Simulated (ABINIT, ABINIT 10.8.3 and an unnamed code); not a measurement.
**HCl (Imm2): one GW calculation in two programs**

At matched settings, how closely do two programs agree for HCl (Imm2)?

Calculated with ABINIT 10.8.3 and the unnamed code; LDA and many-body steps on it, plane waves.

## 1. Set-up

It takes space group Imm2 (No. 44, orthorhombic). Conventional cell: a = 4.251 Å, b = 5.748 Å, c = 4.344 Å, α = 90.00°, β = 90.00°, γ = 90.00°. Nearest to H lie 1 Cl at 1.28 Å. Nearest to Cl lie 1 H at 1.28 Å. Farther neighbours and most contacts between anions are not listed.

The cell and positions are those that the Materials Project relaxed with its own functionals (PBE, PBE+U or r2SCAN), kept fixed.

## 2. Empty states on the mesh, 4×4×4 mesh, 170 bands

This step: ABINIT 10.8.3; DFT, LDA, plane waves, norm-conserving pseudopotentials.

The sums over transitions need many empty states on a uniform mesh; this step solves for them.

run.abi

```
acell 3*1.0 Angstrom
rprim 
  -2.125369000000 2.874181000000 2.171904000000
  2.125369000000 -2.874181000000 2.171904000000
  2.125369000000 2.874181000000 -2.171904000000
ntypat 2
znucl 1 17
natom 2
typat 1 2
xred 
  0.686524000000 0.686524000000 0.000000000000
  0.981476000000 0.981476000000 0.000000000000
pp_dirpath "pseudos"
pseudos "H.upf, Cl.upf"
ecut 31
ngkpt 4 4 4
nshiftk 1
shiftk 0 0 0
kptopt 1
chksymbreak 0
irdden 1
istwfk *1
nband 170
prtvol 0
optdriver 6
gwr_task "HDIAGO"
paral_kgb 0
occopt 1
indata_prefix "in"
outdata_prefix "out"
tmpdata_prefix "tmp"
```

Run with:

```sh
> OMP_NUM_THREADS=1 mpirun -n 4 abinit run.abi > log
```

Log:

```text
.Version 10.8.3 of ABINIT. v10.8.2 released Aug 2026.

 Symmetries : space group Im m 2 (# 44); Bravais oI (body-center ortho.)
[... echo of the input left out ...]
== DATASET  1 ==================================================================
-   mpi_nproc: 4, omp_nthreads: 1 (-1 if OMP is not activated)

--- !DatasetInfo
iteration_state: {dtset: 1, }
dimensions: {natom: 2, nkpt: 18, mband: 170, nsppol: 1, nspinor: 1, nspden: 1, mpw: 2970, }
cutoff_energies: {ecut:  31.0, pawecutdg:  -1.0, }
[...]
Direct band gap semiconductor
 Fundamental gap:     4.804 (eV)
   VBM:    -4.116 (eV) at k: [ 0.0000E+00,  0.0000E+00,  0.0000E+00]
   CBM:     0.687 (eV) at k: [ 0.0000E+00,  0.0000E+00,  0.0000E+00]
 Direct gap:         4.804 (eV) at k: [ 0.0000E+00,  0.0000E+00,  0.0000E+00]

== END DATASET(S) ==============================================================
================================================================================

 -outvars: echo values of variables after computation  --------
           etotal      0.0000000000E+00
            nband         170
             nkpt          18
          spgroup          44
 [... the other variables as echoed above ...]

 Calculation completed.
```

The job ended after 72 s (4 MPI ranks of Intel Xeon Platinum 8488C (Sapphire Rapids), shared host; peak memory 2.2 GiB).

This step gave:

| Property | Result |
| --- | --- |
| gap | 4.804 eV |
| k of the valence top | 0, 0, 0 |
| k of the conduction bottom | 0, 0, 0 |
| least direct gap | 4.804 eV |
| k points computed | 18 |
| lowest point of the top converged band, above the valence top | 115.3017 eV |

On this mesh the gap is 4.804 eV.

The density comes from a self-consistent run that is not shown.

## 3. Screening, 4×4×4 mesh, 68 bands, screening to 141.5 eV

The RPA dielectric matrix is built and inverted for each q.

This step: RPA screening on LDA, plane waves, norm-conserving pseudopotentials.

Changes to run.abi since step 2:

```diff
@@ -20,10 +20,11 @@
 chksymbreak 0
-irdden 1
 istwfk *1
-nband 170
-prtvol 0
-optdriver 6
-gwr_task "HDIAGO"
-paral_kgb 0
 occopt 1
+irdwfk 1
+optdriver 3
+nband 68
+ecuteps 5.2
+inclvkb 2
+awtr 1
+symchi 1
 indata_prefix "in"
```

Log:

```text
.Version 10.8.3 of ABINIT. v10.8.2 released Aug 2026.

 Symmetries : space group Im m 2 (# 44); Bravais oI (body-center ortho.)
[... echo of the input left out ...]
== DATASET  1 ==================================================================
-   mpi_nproc: 4, omp_nthreads: 1 (-1 if OMP is not activated)

--- !DatasetInfo
iteration_state: {dtset: 1, }
dimensions: {natom: 2, nkpt: 18, mband: 68, nsppol: 1, nspinor: 1, nspden: 1, mpw: 2970, }
cutoff_energies: {ecut:  31.0, pawecutdg:  -1.0, }
electrons: {nelect:   8.00000000E+00, charge:   0.00000000E+00, occopt:   1.00000000E+00, tsmear:   1.00000000E-02, }

 SCREENING: Calculation of the susceptibility and dielectric matrices

 Based on a program developped by R.W. Godby, V. Olevano, G. Onida, and L. Reining.
 Incorporated in ABINIT by V. Olevano, G.-M. Rignanese, and M. Torrent.
.Using double precision arithmetic ; gwpc =  8

[... cell and pseudopotentials left out ...]
--------------------------------------------------------------------------------

 ==== K-mesh for the wavefunctions ====
 Number of points in the irreducible wedge :    18
[... list of points left out ...]
 Together with  4 symmetry operations and time-reversal symmetry
 yields    64 points in the full Brillouin Zone.

 ==== Q-mesh for the screening function ====
 Number of points in the irreducible wedge :    18
[... list of points left out ...]
 Together with  4 symmetry operations and time-reversal symmetry
 yields    64 points in the full Brillouin Zone.

 setmesh: FFT mesh size selected  =    24x   24x   24
          total number of points  =        13824

 vcoul_init : cutoff-mode = AUXILIARY_FUNCTION
 q-points for optical limit:   1
     1)      0.000010    0.000020    0.000030

- screening: taking advantage of time-reversal symmetry
- Maximum band index for partially occupied states nbvw = 4
- Remaining bands to be divided among processors   nbcw = 64
- Number of bands treated by each node ~16

 Number of electrons calculated from density =    8.0000; Expected =    8.0000
 average of density, n =  0.022338
 r_s =    2.2027
 omega_plasma =   14.4171 [eV]

 calculating chi0 at frequencies [eV] :
  1    0.000000E+00    0.000000E+00
  2    0.000000E+00    1.441709E+01

--------------------------------------------------------------------------------
  q-point number  1        q = ( 0.000000, 0.000000, 0.000000) [r.l.u.]
--------------------------------------------------------------------------------
[... chi0 elements left out ...]
 For q-point:  0.000010 0.000020 0.000030
  dielectric constant =   1.7845
  dielectric constant without local fields =   2.1166

  Average fulfillment of the sum rule on Im[epsilon] for q-point    1 :     70.81  [%]
[... wings left out ...]
  q-point number  2        q = ( 0.250000, 0.000000, 0.000000) [r.l.u.]
--------------------------------------------------------------------------------
[... chi0 elements left out ...]
  Average fulfillment of the sum rule on Im[epsilon] for q-point    2 :     80.65  [%]

 [... 16 further q-points ...]
```

Run time: 16 s. Hardware: 4 MPI ranks; peak memory 0.68 GiB; 64 s of CPU time.

Numbers from this step:

- ε∞ with local fields, on this mesh, along the program's q direction: 1.784
- the same without local fields: 2.117
- plasma frequency: 14.42 eV
- plane waves in the screening matrix: 189

Local fields lower ε∞ by 16 %. On a Γ-centred mesh this coarse the value itself is usually too large, while a short band sum pulls it down.

## 4. ABINIT, norm-conserving, Godby-Needs plasmon pole

The self-energy is evaluated for the states that the input lists, and the levels follow from it, in one-shot runs by the linearised quasiparticle equation.

This step: G0W0 on LDA, plane waves, norm-conserving pseudopotentials.

Changes to run.abi since step 3:

```diff
@@ -23,8 +23,15 @@
 irdwfk 1
-optdriver 3
+optdriver 4
 nband 68
+gwcalctyp 0
+ecutsigx 31
+symsigma 1
+nkptgw 1
+kptgw 
+  0.0000000000 0.0000000000 0.0000000000
+bdgw 
+  3 6
 ecuteps 5.2
-inclvkb 2
-awtr 1
-symchi 1
+irdscr 1
+ppmodel 1
 indata_prefix "in"
```

Log:

```text
.Version 10.8.3 of ABINIT. v10.8.2 released Aug 2026.

 Symmetries : space group Im m 2 (# 44); Bravais oI (body-center ortho.)
[... echo of the input left out ...]
== DATASET  1 ==================================================================
-   mpi_nproc: 4, omp_nthreads: 1 (-1 if OMP is not activated)

--- !DatasetInfo
iteration_state: {dtset: 1, }
dimensions: {natom: 2, nkpt: 18, mband: 68, nsppol: 1, nspinor: 1, nspden: 1, mpw: 2970, }
cutoff_energies: {ecut:  31.0, pawecutdg:  -1.0, }
electrons: {nelect:   8.00000000E+00, charge:   0.00000000E+00, occopt:   1.00000000E+00, tsmear:   1.00000000E-02, }

 SIGMA: Calculation of the GW corrections

 Based on a program developped by R.W. Godby, V. Olevano, G. Onida, and L. Reining.
 Incorporated in ABINIT by V. Olevano, G.-M. Rignanese, and M. Torrent.
.Using double precision arithmetic ; gwpc =  8

[... cell and pseudopotentials left out ...]
--------------------------------------------------------------------------------

 ==== K-mesh for the wavefunctions ====
 Number of points in the irreducible wedge :    18
[... list of points left out ...]
 Together with  4 symmetry operations and time-reversal symmetry
 yields    64 points in the full Brillouin Zone.

 ==== Q-mesh for screening function ====
 Number of points in the irreducible wedge :    18
[... list of points left out ...]
 Together with  4 symmetry operations and time-reversal symmetry
 yields    64 points in the full Brillouin Zone.

 vcoul_init : cutoff-mode = AUXILIARY_FUNCTION
 q-points for optical limit:   1
     1)      0.000010    0.000020    0.000030
 setmesh: FFT mesh size selected  =    45x   45x   45
          total number of points  =        91125

 Number of electrons calculated from density =    8.0000; Expected =    8.0000
 average of density, n =  0.022338
 r_s =    2.2027
 omega_plasma =   14.4171 [eV]

 === KS Band Gaps ===
  >>>> For spin  1
   Minimum direct gap =   4.8039 [eV], located at k-point      :   0.0000  0.0000  0.0000
   Fundamental gap    =   4.8039 [eV], Top of valence bands at :   0.0000  0.0000  0.0000
                                       Bottom of conduction at :   0.0000  0.0000  0.0000
 SIGMA fundamental parameters:
 PLASMON POLE MODEL  1
 number of plane-waves for SigmaX                 2929
 number of plane-waves for SigmaC and W            189
 number of plane-waves for wavefunctions          2929
 number of bands                                    68
 number of independent spin polarizations            1
 number of spinorial components                      1
 number of k-points in IBZ                          18
 number of q-points in IBZ                          18
 number of symmetry operations                       4
 number of k-points in BZ                           64
 number of q-points in BZ                           64
 number of frequencies for dSigma/dE                 9
 frequency step for dSigma/dE [eV]                0.25
 number of omega for Sigma on real axis              0
 max omega for Sigma on real axis  [eV]           0.00
 zcut for avoiding poles [eV]                     0.10

 EPSILON^-1 parameters (SCR file):
 dimension of the eps^-1 matrix on file            189
 dimension of the eps^-1 matrix used               189
 number of plane-waves for wavefunctions          2929
 number of bands                                    68
 number of q-points in IBZ                          18
 number of frequencies                               2
 number of real frequencies                          1
 number of imag frequencies                          1

 matrix elements of self-energy operator (all in [eV])

 Perturbative Calculation

--- !SelfEnergy_ee
iteration_state: {dtset: 1, }
kpoint     : [   0.000,    0.000,    0.000, ]
spin       : 1
KS_gap     :    4.804
QP_gap     :    9.116
Delta_QP_KS:    4.312
data: !SigmaeeData |
     Band     E0 <VxcDFT>   SigX SigC(E0)      Z dSigC/dE  Sig(E)    E-E0       E
        3  -4.126 -14.190 -19.043   1.698   0.823  -0.216 -16.785  -2.595  -6.721
        4  -4.116 -14.184 -19.052   1.695   0.823  -0.216 -16.794  -2.610  -6.727
        5   0.687  -7.481  -3.244  -2.297   0.878  -0.139  -5.778   1.702   2.390
        6   4.450  -9.304  -4.337  -2.402   0.864  -0.157  -7.087   2.217   6.667

== END DATASET(S) ==============================================================
================================================================================

 -outvars: echo values of variables after computation  --------
           etotal      0.0000000000E+00
            nband          68
             nkpt          18
          spgroup          44
 [... the other variables as echoed above ...]

 Calculation completed.
```

Elapsed: 3.9 s, on 4 MPI ranks; peak memory 0.67 GiB; 15 s of CPU time.

Numbers from this step:

* G0W0 gap on the points computed: 9.111 eV
* starting gap on the mesh: 4.804 eV
* k of the valence top: 0, 0, 0
* k of the conduction bottom: 0, 0, 0
* Z at the valence top: 0.823
* Z at the conduction bottom: 0.878
* least direct G0W0 gap on the computed points: 9.111 eV

The gap on the mesh goes from 4.80 eV to 9.11 eV, a correction of +4.31 eV.

## 5. Screening, 4×4×4 mesh, 68 bands, screening to 141.5 eV

This step: RPA screening on LDA, plane waves, norm-conserving pseudopotentials.

Changes to run.abi since step 4:

```diff
@@ -23,15 +23,14 @@
 irdwfk 1
-optdriver 4
+optdriver 3
 nband 68
-gwcalctyp 0
-ecutsigx 31
-symsigma 1
-nkptgw 1
-kptgw 
-  0.0000000000 0.0000000000 0.0000000000
-bdgw 
-  3 6
 ecuteps 5.2
-irdscr 1
-ppmodel 1
+inclvkb 2
+awtr 1
+symchi 1
+gwcalctyp 2
+nfreqre 16
+freqremax 40 eV
+nfreqim 8
+spmeth 1
+nomegasf 120
 indata_prefix "in"
```

Log:

```text
.Version 10.8.3 of ABINIT. v10.8.2 released Aug 2026.

 Symmetries : space group Im m 2 (# 44); Bravais oI (body-center ortho.)
[... echo of the input left out ...]
== DATASET  1 ==================================================================
-   mpi_nproc: 4, omp_nthreads: 1 (-1 if OMP is not activated)

--- !DatasetInfo
iteration_state: {dtset: 1, }
dimensions: {natom: 2, nkpt: 18, mband: 68, nsppol: 1, nspinor: 1, nspden: 1, mpw: 2970, }
cutoff_energies: {ecut:  31.0, pawecutdg:  -1.0, }
electrons: {nelect:   8.00000000E+00, charge:   0.00000000E+00, occopt:   1.00000000E+00, tsmear:   1.00000000E-02, }

 SCREENING: Calculation of the susceptibility and dielectric matrices

 Based on a program developped by R.W. Godby, V. Olevano, G. Onida, and L. Reining.
 Incorporated in ABINIT by V. Olevano, G.-M. Rignanese, and M. Torrent.
.Using double precision arithmetic ; gwpc =  8

[... cell and pseudopotentials left out ...]
--------------------------------------------------------------------------------

 ==== K-mesh for the wavefunctions ====
 Number of points in the irreducible wedge :    18
[... list of points left out ...]
 Together with  4 symmetry operations and time-reversal symmetry
 yields    64 points in the full Brillouin Zone.

 ==== Q-mesh for the screening function ====
 Number of points in the irreducible wedge :    18
[... list of points left out ...]
 Together with  4 symmetry operations and time-reversal symmetry
 yields    64 points in the full Brillouin Zone.

 setmesh: FFT mesh size selected  =    24x   24x   24
          total number of points  =        13824

 vcoul_init : cutoff-mode = AUXILIARY_FUNCTION
 q-points for optical limit:   1
     1)      0.000010    0.000020    0.000030

- screening: taking advantage of time-reversal symmetry
- Maximum band index for partially occupied states nbvw = 4
- Remaining bands to be divided among processors   nbcw = 64
- Number of bands treated by each node ~16

 Number of electrons calculated from density =    8.0000; Expected =    8.0000
 average of density, n =  0.022338
 r_s =    2.2027
 omega_plasma =   14.4171 [eV]

 calculating chi0 at frequencies [eV] :
  1    0.000000E+00    0.000000E+00
  2    2.666667E+00    0.000000E+00
  3    5.333333E+00    0.000000E+00
[...]
23    0.000000E+00    3.671783E+01
 24    0.000000E+00    5.169911E+01

--------------------------------------------------------------------------------
  q-point number  1        q = ( 0.000000, 0.000000, 0.000000) [r.l.u.]
--------------------------------------------------------------------------------
[... chi0 elements left out ...]
  [... further frequencies ...]

 No. of calculated frequencies >  15, stop printing
 For q-point:  0.000010 0.000020 0.000030
  dielectric constant =   1.7872
  dielectric constant without local fields =   2.1197

  Average fulfillment of the sum rule on Im[epsilon] for q-point    1 :     70.82  [%]
[... wings left out ...]
  q-point number  2        q = ( 0.250000, 0.000000, 0.000000) [r.l.u.]
--------------------------------------------------------------------------------
[... chi0 elements left out ...]
  [... further frequencies ...]

 No. of calculated frequencies >  15, stop printing
  Average fulfillment of the sum rule on Im[epsilon] for q-point    2 :     80.65  [%]

 [... 16 further q-points ...]
```

Elapsed: 29 s, on 4 MPI ranks; peak memory 0.82 GiB.

Numbers from this step:

```
ε∞ with local fields, on this mesh, along the program's q direction : 1.787
the same without local fields                                       : 2.120
plasma frequency                                                    : 14.42 eV
plane waves in the screening matrix                                 : 189
```

(Part 1 of 2 ends here.)

[Paths, hosts, dates, memory and timing lines, banners, echoed tables and standing remarks are left out of the program output.]

[Logs are printed without paths, hosts, clocks, repeated set-up lines and the standing remarks that a program may print on its own settings, such as how far it seeks lower states.]

[Runs of the session that timed out or met a known fault of the program may be left out.]

[Hosts, paths, dates, database ids (printed as entryN), source tags and the programs' standing remarks are cut or masked in the printed files.]

[G0W0 gaps are taken among the corrected bands and points alone; a level outside them can change the order at an edge.]

[Where the unnamed code stands beside ABINIT at settings called matched, ABINIT's density can come from a denser mesh and the files from another edition; pairs whose starting gaps differed by over 0.03 eV were left out, so agreement reads better than it is.]
